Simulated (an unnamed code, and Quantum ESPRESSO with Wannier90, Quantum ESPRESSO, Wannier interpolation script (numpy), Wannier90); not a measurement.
# Do two codes agree on the Hall response of HfPd?

The same cell of HfPd goes through two programs. Which numbers are robust?

Main program and level: unnamed code, and Quantum ESPRESSO with Wannier90; PBE, plane waves, spinors with spin–orbit coupling; Wannier interpolation.

In doubt: a PseudoDojo file used here is known to give poor structures and forces (steps 5, 6, 7, 8), which bears on pressures, cells, forces and phonons.

### Step 1. Set-up

Symmetry: Pm-3m, No. 221, cubic system. Conventional cell: a = 3.306 Å, b = 3.306 Å, c = 3.306 Å, α = 90.00°, β = 90.00°, γ = 90.00°. Nearest to Hf lie 8 Pd at 2.86 Å. Pd has 8 Hf at 2.86 Å nearest. Farther neighbours are not listed.

The cell is taken from the Materials Project. The cell comes from a database of computed structures and need not be a phase that has been made.

### Step 2. The state with spin–orbit coupling, the unnamed code

Without spin–orbit coupling the spin Hall conductivity of a non-magnetic crystal vanishes, so the run uses two-component states. It also sets the energy scale for the windows of the Wannier step. A path through the zone is solved too, as a test for the model.

input.yaml

```yaml
crystal:
  lattice:
    - [3.30558441, 0.0, 0.0]
    - [0.0, 3.30558441, 0.0]
    - [0.0, 0.0, 3.30558441]
  atoms:
    - { symbol: Hf, position: [0.0, 0.0, 0.0] }
    - { symbol: Pd, position: [0.5, 0.5, 0.5] }
kpoints:
  mp_grid: { grid: [6, 6, 6] }
  band_path:
    path:
      - [0.0, 0.0, 0.0]
      - [0.0, 0.5, 0.0]
      - [0.5, 0.5, 0.0]
      - [0.0, 0.0, 0.0]
      - [0.5, 0.5, 0.5]
      - [0.0, 0.5, 0.0]
    npoints: 15
scf:
  occupations: { method: fermi_dirac, width: 0.05 }
  n_extra_bands: 24
  max_iter: 120
  lower_state_search: "off"
hamiltonian:
  xc: pbe
  pseudopotentials: { kind: paw_fr, paw: { folder: soft_1 } }
magnetization:
  noncollinear: true
  spin_orbit: true
output:
  write_bands: true
  eigenvalues: true
checkpoint:
  write: ck
```

The run is started by

```console
$ dft run input.yaml --threads 4 --pin off --max-ram 9216MiB --backend cpu --events-out ev --progress --plain --runs-dir out
```

Numbers of over 12 decimals in the logs are rounded to 6 here.

Log:

```text
scf.n_extra_bands = 24 over 44 filled bands (N_el = 44.0): the run solves 68 bands
Engine: dft, x86_64-unknown-linux-gnu
Pseudopotentials: kind: paw_fr
Pseudopotential: Hf, paw, valence charge 26, recommended cutoff 420 eV (normal), soft_1/Hf.paw
Pseudopotential: Pd, paw, valence charge 18, recommended cutoff 420 eV (normal), soft_1/Pd.paw
Functional definition: PBE
  parameter kappa = 0.804
[...]
k-point 0: bands = [... 40 lower, 16.8583, 16.8583, 20.7354, 20.7354, 20.7354, 20.7354, 24.3460, 24.3460, ... 20 higher]
  k-point 1: bands = [... 40 lower, 16.8719, 16.8719, 20.3661, 20.3661, 20.7956, 20.7956, 22.8984, 22.8984, ... 20 higher]
  k-point 2: bands = [... 40 lower, 16.9910, 16.9910, 19.5434, 19.5434, 20.0451, 20.0451, 21.4603, 21.4603, ... 20 higher]
  k-point 19: bands = [... 40 lower, 17.7896, 17.7896, 17.8558, 17.8558, 17.8558, 17.8558, 24.8348, 24.8348, ... 20 higher]
[key lines of the parts left out:]
SCF converged after 10 iterations
Magnetization: |M| = 0.0000 μB,  M = (+0.0000, +0.0000, +0.0000) μB
Free energy (F): -22716.993367 eV
Fermi energy:    19.997793 eV
```

Wall time 7.8 s (4 threads of AMD EPYC 7B13 (Zen 3), shared host); peak memory 0.61 GiB.

This step gave:

```yaml
fermi_energy: 20.00 eV
```

The run, held to time reversal, converged; its Fermi energy lies at 20.00 eV on this program's zero.

### Step 3. Overlaps and projections

The dense sums are done on a tight-binding model made from this coarse mesh. The frozen window covers the Fermi energy, where the model has to be best; the outer window reaches high to give the trial orbitals states to project on.

Trial orbitals: Hf 6s, Hf 6p, Hf 5d, Pd 5s, Pd 5p and Pd 4d (36 spinor functions). The windows are counted from the Fermi energy of the run before: outer to 36.1 eV above it, frozen to 3.0 eV.

input.yaml, the sections that differ from step 2:

```yaml
kpoints:
  mp_grid: { grid: [6, 6, 6] }
checkpoint:
  read: ck
output:
  wannier:
    kmesh: [4, 4, 4]
    projections:
      - { species: Hf, l: s, shell: 6 }
      - { species: Hf, l: p, shell: 6 }
      - { species: Hf, l: d, shell: 5 }
      - { species: Pd, l: s, shell: 5 }
      - { species: Pd, l: p, shell: 5 }
      - { species: Pd, l: d, shell: 4 }
    seedname: w
    disentanglement:
      window: [11.8, 56.14]
      frozen_window: [11.8, 23.0]
      conv_tol: 1.0e-07
      mix: 1.0
    minimise: true
    stability_check: false
    conv_tol: 1.0e-05
    max_iter: 1500
    write_tb: true
# crystal, scf, hamiltonian, magnetization: as in step 2
```

Log:

```text
Hf: the file doesn't list 6p, so it is added from the neutral free atom; the dataset's partial waves leave at most 7.4e-4 of an orbital's norm unspanned inside its sphere
Pd: the file doesn't list 5s, so it is added from the neutral free atom; the dataset's partial waves leave at most 4.1e-3 of an orbital's norm unspanned inside its sphere
[...]
WARN: <dir> 4874 periodic images of 4106 elements of H(R) lie 4.88e-4 to 1.95e-3 Å beyond their element's nearest image, near the 9.77e-4 Å window within which an element is shared among its images; whether they share it moves the interpolated H(k) by 7.9e-2 eV (Frobenius norm, root mean square over the Brillouin zone); at the model's own mesh points H(k) does not change
[key lines of the parts left out:]
SCF converged after 2 iterations
Magnetization: |M| = 0.0000 μB,  M = (+0.0000, +0.0000, +0.0000) μB
Free energy (F): -22716.993367 eV
Fermi energy:    19.997806 eV
```

Wall time 18 s (4 threads); peak memory 0.83 GiB.

This step gave:

```yaml
gauge_invariant_spread: 32.52 Å²
total_spread: 39.30 Å²
line_searches_of_the_spread: 168
subspace_iterations: 50
```

The run warns that some states missed the solver's threshold; the test on the path below shows whether that reached the model.

### Step 4. Sums over the zone

The spin Berry curvature peaks sharply where spin–orbit coupling splits states near the Fermi energy, so the sum is repeated on finer meshes, and a temperature smooths the occupation step.

A script picks the subspace from the projections, lowers the spread by a short descent, and takes spin and orbital operators from the orthonormalised projections. Pairs of states closer than 0.02 eV are damped in the spin and orbital sums (the key broadening serves the optics alone). Meshes are rounded to multiples of the Wannier mesh, and the results are averaged over the point group, which imposes its zeros and equalities. The tops of the windows are set anew from the energies on the Wannier mesh. The key l_leaves_out drops the listed p shells from the orbital operator. 

berry.in

```
seed = w
model = projections
fermi_energy = 19.99779
temperature = 300
threads = 4
electrons = 14
meshes = 28 28 28  64 64 64  96 96 96
reduce_mesh = true
outer_window = 11.8 54.61
frozen_window = 11.8 23.00
subspace_iterations = 15
spread_steps = 150
start = atomic
l_leaves_out = 2 5  # p shells of the metals
broadening = 0.2
bands_file = bands.tsv
path = 0 0 0  0 0.5 0  0.5 0.5 0  0 0 0  0.5 0.5 0.5  0 0.5 0
check_window = 1.5
```

The run is started by

```console
$ python berry.py berry.in
```

Log:

```text
Wannier interpolation of Berry-phase quantities

 bands 102, functions 36, k-points 64 (4 4 4), neighbours 6
 states in the outer window: 60 to 70; frozen: 16 to 22
 subspace: Omega_I = 33.4547 A^2 after 15 iterations; least singular value of the projections 4.11e-02; spread descent 41 steps; share on the trial orbitals 0.9885
 total spread 54.1795 A^2
   n      centre (A)                     spread (A^2)
   1    0.0000    0.0000    0.0000     1.7898
   2    0.0000    0.0000    0.0000     1.7898
   3    0.0000    0.0000    0.0000     2.4400
   4    0.0000    0.0000    0.0000     2.4400
   5    0.0000    0.0000    0.0000     2.4402
   6    0.0000    0.0000    0.0000     2.4402
[...]
sums are averaged over 96 operations of the point group (48 with time reversal)
 Fermi level of the model for 14 electrons at 300 K: 20.0176 eV (+20 meV from the typed one)

 bands on the path within 1.5 eV of the Fermi level: miss against the run's own, r.m.s. 29.5 meV, largest 117 meV (776 levels)
 model ready after 10 s

 anomalous Hall conductivity at the Fermi level (S/cm)
   mesh            T = 0: yz          zx          xy    |  T: yz          zx          xy       seconds   points summed
   28   28   28          0.0         0.0         0.0  |         0.0         0.0         0.0      12.4     21952
   64   64   64          0.0         0.0         0.0  |         0.0         0.0         0.0       6.2     10560
   96   96   96          0.0         0.0         0.0  |         0.0         0.0         0.0      16.4     29120
 mesh 28 28 28: spin Hall z:xy x:yz y:zx     342.1     342.1     342.1; orbital    2886.7    2886.7    2886.7; Nernst   0.000   0.000   0.000
 mesh 64 64 64: spin Hall z:xy x:yz y:zx     339.2     339.2     339.2; orbital    2882.8    2882.8    2882.8; Nernst   0.000   0.000   0.000
 mesh 96 96 96: spin Hall z:xy x:yz y:zx     341.3     341.3     341.3; orbital    2880.4    2880.4    2880.4; Nernst   0.000   0.000   0.000
 largest part removed by the averaging on the shifted mesh 28 28 28 (noise of model and mesh): ahc 0, shc 16, ohc 55

 at the Fermi level, T = 300 K: states below 14.000, density of states 1.773 /eV a cell
[...]
plasma energies xx yy zz (eV):    6.157    6.157    6.157
[...]
spin Hall conductivity ((hbar/e) S/cm); rows current, columns field
   x         0.0        0.0        0.0
             0.0        0.0      341.3
             0.0     -341.3        0.0
   y         0.0        0.0     -341.3
             0.0        0.0        0.0
           341.3        0.0        0.0
   z         0.0      341.3        0.0
          -341.3        0.0        0.0
             0.0        0.0        0.0
 orbital (atom-centred) Hall conductivity ((hbar/e) S/cm); rows current, columns field
   x         0.0        0.0        0.0
             0.0        0.0     2880.4
             0.0    -2880.4        0.0
   y         0.0        0.0    -2880.4
             0.0        0.0        0.0
          2880.4        0.0        0.0
   z         0.0     2880.4        0.0
         -2880.4        0.0        0.0
             0.0        0.0        0.0
[...]
done after 45 s
```

Run time: 45 s. Hardware: 4 threads; peak memory 0.36 GiB.

The model follows the run's bands within 1.5 eV of the Fermi energy to 29 meV r.m.s. and 117 meV at worst, inside the 50 and 400 meV that were set as limits.

On the meshes from coarse to fine the spin Hall component z:xy at 300 K reads 342, 339 and 341 (hbar/e) S/cm. The last step changes it by under 1 %, so at the Fermi energy the sum has settled for this model.

T = 300 K, mesh [96, 96, 96]. Spin Hall conductivity, z:xy = x:yz = y:zx against shift of the Fermi energy, zero at the neutral filling:

| shift of the Fermi energy (eV) | spin Hall conductivity, z:xy = x:yz = y:zx ((hbar/e) S/cm) |
| --- | --- |
| -1.50 | 973 |
| -1.40 | 856 |
| -1.35 | 704 |
| -1.25 | 487 |
| -1.20 | 427 |
| -1.10 | 332 |
| -1.00 | 280 |
| -0.95 | 269 |
| -0.85 | 268 |
| -0.75 | 287 |
| -0.70 | 304 |
| -0.60 | 343 |
| -0.55 | 362 |
| -0.45 | 391 |
| -0.35 | 404 |
| -0.30 | 406 |
| -0.20 | 403 |
| -0.10 | 382 |
| -0.05 | 364 |
| 0.00 | 341 |
| 0.05 | 314 |
| 0.10 | 282 |
| 0.20 | 210 |
| 0.30 | 128 |
| 0.35 | 82.9 |
| 0.45 | -32.9 |
| 0.55 | -247 |
| 0.60 | -370 |
| 0.70 | -529 |
| 0.75 | -572 |
| 0.85 | -598 |
| 0.95 | -567 |
| 1.00 | -518 |
| 1.10 | -417 |
| 1.20 | -456 |
| 1.25 | -521 |
| 1.35 | -628 |
| 1.40 | -673 |
| 1.50 | -805 |

### Step 5. Self-consistent run, Quantum ESPRESSO

The second program starts from the same cell.

scf.in

```
&control
  calculation = 'scf', prefix = 'w', outdir = './tmp', pseudo_dir = './pseudo'
/
&system
  ibrav = 0, nat = 2, ntyp = 2
  ecutwfc = 70
  occupations = 'smearing', smearing = 'fd', degauss = 0.003675
  nbnd = 55
  noncolin = .true., lspinorb = .true.
/
&electrons
  conv_thr = 1e-09, mixing_beta = 0.4, mixing_mode = 'plain', electron_maxstep = 100
/
CELL_PARAMETERS angstrom
 3.30558441 0.00000000 0.00000000
 0.00000000 3.30558441 0.00000000
 0.00000000 0.00000000 3.30558441
ATOMIC_SPECIES
 Hf 1.0 Hf.upf
 Pd 1.0 Pd.upf
ATOMIC_POSITIONS crystal
 Hf 0.00000000 0.00000000 0.00000000
 Pd 0.50000000 0.50000000 0.50000000
K_POINTS automatic
 6 6 6 0 0 0
```

The run is started by

```console
$ OMP_NUM_THREADS=1 mpirun -n 4 pw.x -nk 4 -in scf.in > scf.out
```

Log:

```text
[excerpt: banner, timings and solver notes left out]
Program PWSCF v.7.5 starts
     bravais-lattice index     =            0
     lattice parameter (alat)  =       6.2466  a.u.
     unit-cell volume          =     243.7482 (a.u.)^3
     number of atoms/cell      =            2
     number of atomic types    =            2
     number of electrons       =        30.00
     number of Kohn-Sham states=           55
[...]
Called by electrons:
     Called by c_bands:
     Called by *egterg:
     Called by h_psi:
     General routines
     Parallel routines
=------------------------------------------------------------------------------=
   JOB DONE.
=------------------------------------------------------------------------------=
=------------------------------------------------------------------------------=
   JOB DONE.
=------------------------------------------------------------------------------=
[key lines of the parts left out:]
!    total energy              =    -384.11568971 Ry
the Fermi energy is    17.8967 ev
convergence has been achieved in  12 iterations
```

Read from the output:

```yaml
fermi_energy: 17.90 eV
```

The run, held to time reversal, converged; its Fermi energy lies at 17.90 eV on this program's zero.

### Step 6. Non-self-consistent run

This interface needs every point of a uniform mesh, without symmetry, and many empty states for the outer window.

nscf.in

```
&control
  calculation = 'nscf', prefix = 'w', outdir = './tmp', pseudo_dir = './pseudo', verbosity = 'low'
/
&system
  ibrav = 0, nat = 2, ntyp = 2
  ecutwfc = 70
  occupations = 'smearing', smearing = 'fd', degauss = 0.003675
  nbnd = 90
  noncolin = .true., lspinorb = .true.
  nosym = .true., noinv = .true.
/
&electrons
  conv_thr = 1e-09, mixing_beta = 0.4, mixing_mode = 'plain', electron_maxstep = 100, diago_full_acc = .true.
/
CELL_PARAMETERS angstrom
 3.30558441 0.00000000 0.00000000
 0.00000000 3.30558441 0.00000000
 0.00000000 0.00000000 3.30558441
ATOMIC_SPECIES
 Hf 1.0 Hf.upf
 Pd 1.0 Pd.upf
ATOMIC_POSITIONS crystal
 Hf 0.00000000 0.00000000 0.00000000
 Pd 0.50000000 0.50000000 0.50000000
K_POINTS crystal
64
 0.0000000000 0.0000000000 0.0000000000 0.01562500
 0.0000000000 0.0000000000 0.2500000000 0.01562500
 0.0000000000 0.0000000000 0.5000000000 0.01562500
 ... (the rest of the uniform mesh)
```

The run is started by

```console
$ OMP_NUM_THREADS=1 mpirun -n 4 pw.x -nk 4 -in nscf.in > nscf.out
```

Log:

```text
[excerpt: banner, timings and solver notes left out]
[banner, memory and clock lines left out]
     bravais-lattice index     =            0
     lattice parameter (alat)  =       6.2466  a.u.
     unit-cell volume          =     243.7482 (a.u.)^3
     number of atoms/cell      =            2
     number of atomic types    =            2
     number of electrons       =        30.00
     number of Kohn-Sham states=           90
     kinetic-energy cutoff     =      70.0000  Ry
     charge density cutoff     =     280.0000  Ry
[...]
37.3673  37.3673  43.7241  43.7241  44.0064  44.0064  44.0696  44.0696
    44.4801  44.4801  44.6431  44.6431  44.7541  44.7541  46.2649  46.2649
    50.2210  50.2210  50.2753  50.2753  53.7916  53.7916  53.8929  53.8929
    54.9760  54.9760  57.3395  57.3395  57.9952  57.9952  58.1232  58.1232
    58.2770  58.2770
     the Fermi energy is    18.0936 ev
     (compare with:    17.8967 eV, computed in scf)
     XML data file, pseudopotentials, collected wavefunctions
```

### Step 7. The interface to Wannier90

Overlaps between neighbouring points give spreads and the position operator; the spin matrices serve the spin current.

pw2wan.in

```
&inputpp
  outdir = './tmp', prefix = 'w', seedname = 'w'
  write_mmn = .true., write_amn = .true., write_spn = .true., spn_formatted = .true.
/
```

The run is started by

```console
$ OMP_NUM_THREADS=1 mpirun -n 4 pw2wannier90.x -in pw2wan.in > pw2wannier90.out
```

Log:

```text
[excerpt: banner, timings and solver notes left out]
[banner, memory and clock lines left out]
     Reading nscf_save data
     ./tmp/w.save/
     IMPORTANT: XC functional enforced from input :
     Exchange-correlation= PBE
                           (   1   4   3   4   0   0   0)
     Any further DFT definition will be discarded
     Please, verify this is what you really want
     Reading collected, re-writing distributed wavefunctions
      Spin CASE ( non-collinear )
  Wannier mode is: standalone
  -----------------
  *** Reading nnkp
  -----------------
[...]
0.000000    0.000000    0.000000  1  1  1    1.000000
[... cut ...]
  *** Compute  A projections
  Number of local k points =       64
  AMN calculated
  ---------------
  *** Compute  M
  ---------------
  Number of local k points =       64
  MMN calculated
  ------------------
  *** Compute  Spin
  ------------------
  Number of local k points =       64
  SPIN calculated
  *** Orbital terms are not computed
  *** SHC terms are not computed
  ----------------
  *** Write bands
  ----------------
  *** Plot info is not printed
  *** Parity info is not printed
  ------------
  *** Stop pp
  ------------
     Internal routines:
     Internal routines:
```

Hardware: 4 MPI ranks.

### Step 8. Wannier90

The subspace is chosen for smoothness across the zone with the frozen states kept; with no localisation steps the functions are the projections of the trial orbitals on that subspace.

w.win

```
num_wann = 36
num_bands = 74
exclude_bands = 1-16
dis_win_max = 56.3
dis_froz_max = 20.9
dis_num_iter = 100
dis_conv_tol = 1e-7
dis_mix_ratio = 0.8
num_iter = 0
conv_tol = 1e-6
conv_window = 4
num_print_cycles = 50
guiding_centres = true
spinors = true
spn_formatted = true
write_u_matrices = true
begin projections
f=0.000000,0.000000,0.000000:s;p;d
f=0.500000,0.500000,0.500000:s;p;d
end projections
begin unit_cell_cart
ang
 3.30558441 0.00000000 0.00000000
 0.00000000 3.30558441 0.00000000
 0.00000000 0.00000000 3.30558441
end unit_cell_cart
begin atoms_frac
Hf 0.00000000 0.00000000 0.00000000
Pd 0.50000000 0.50000000 0.50000000
end atoms_frac
mp_grid = 4 4 4
begin kpoints
 0.0000000000 0.0000000000 0.0000000000
 0.0000000000 0.0000000000 0.2500000000
 0.0000000000 0.0000000000 0.5000000000
 ... (the rest of the uniform mesh)
end kpoints
```

The run is started by

```console
$ OMP_NUM_THREADS=1 mpirun -n 4 wannier90.x w > wannier90.out
```

Log:

```text
[excerpt: banners, tables of k-points and intermediate centres left out]
                                    SYSTEM
                                    ------
                              Lattice Vectors (Ang)
                    a_1     3.305584   0.000000   0.000000
                    a_2     0.000000   3.305584   0.000000
                    a_3     0.000000   0.000000   3.305584
                   Unit Cell Volume:      36.11975  (Ang^3)
                        Reciprocal-Space Vectors (Ang^-1)
                    b_1     1.900779   0.000000   0.000000
[...]
 All done: wannier90 exiting
```

Hardware: 4 MPI ranks.

Read from the output:

```
gauge-invariant spread : 32.05 Å²
diagonal spread        : 6.93e-4 Å²
off-diagonal spread    : 22.96 Å²
total spread           : 55.01 Å²
```

Interpolated by postw90 (geninterp) along a path through the zone, the model misses the run's bands near the Fermi energy by 23 meV r.m.s. (94 meV at most).

(Continued in part 2 of 2.)

[Logs and program files are shortened in this print: banners, set-up blocks, solver, clock and traceback lines can be left out without a mark of their own.]

[Logs are printed without paths, hosts, clocks, repeated set-up lines and the standing remarks that a program may print on its own settings, such as how far it seeks lower states.]

[Hosts, paths, dates, database ids (printed as entryN), source tags and the programs' standing remarks are cut or masked in the printed files.]

[Where a cell is said to come from a database of computed structures, the database is the Materials Project.]

[Lattice constants of own cells that a recipe calls measured were typed without a cited source.]
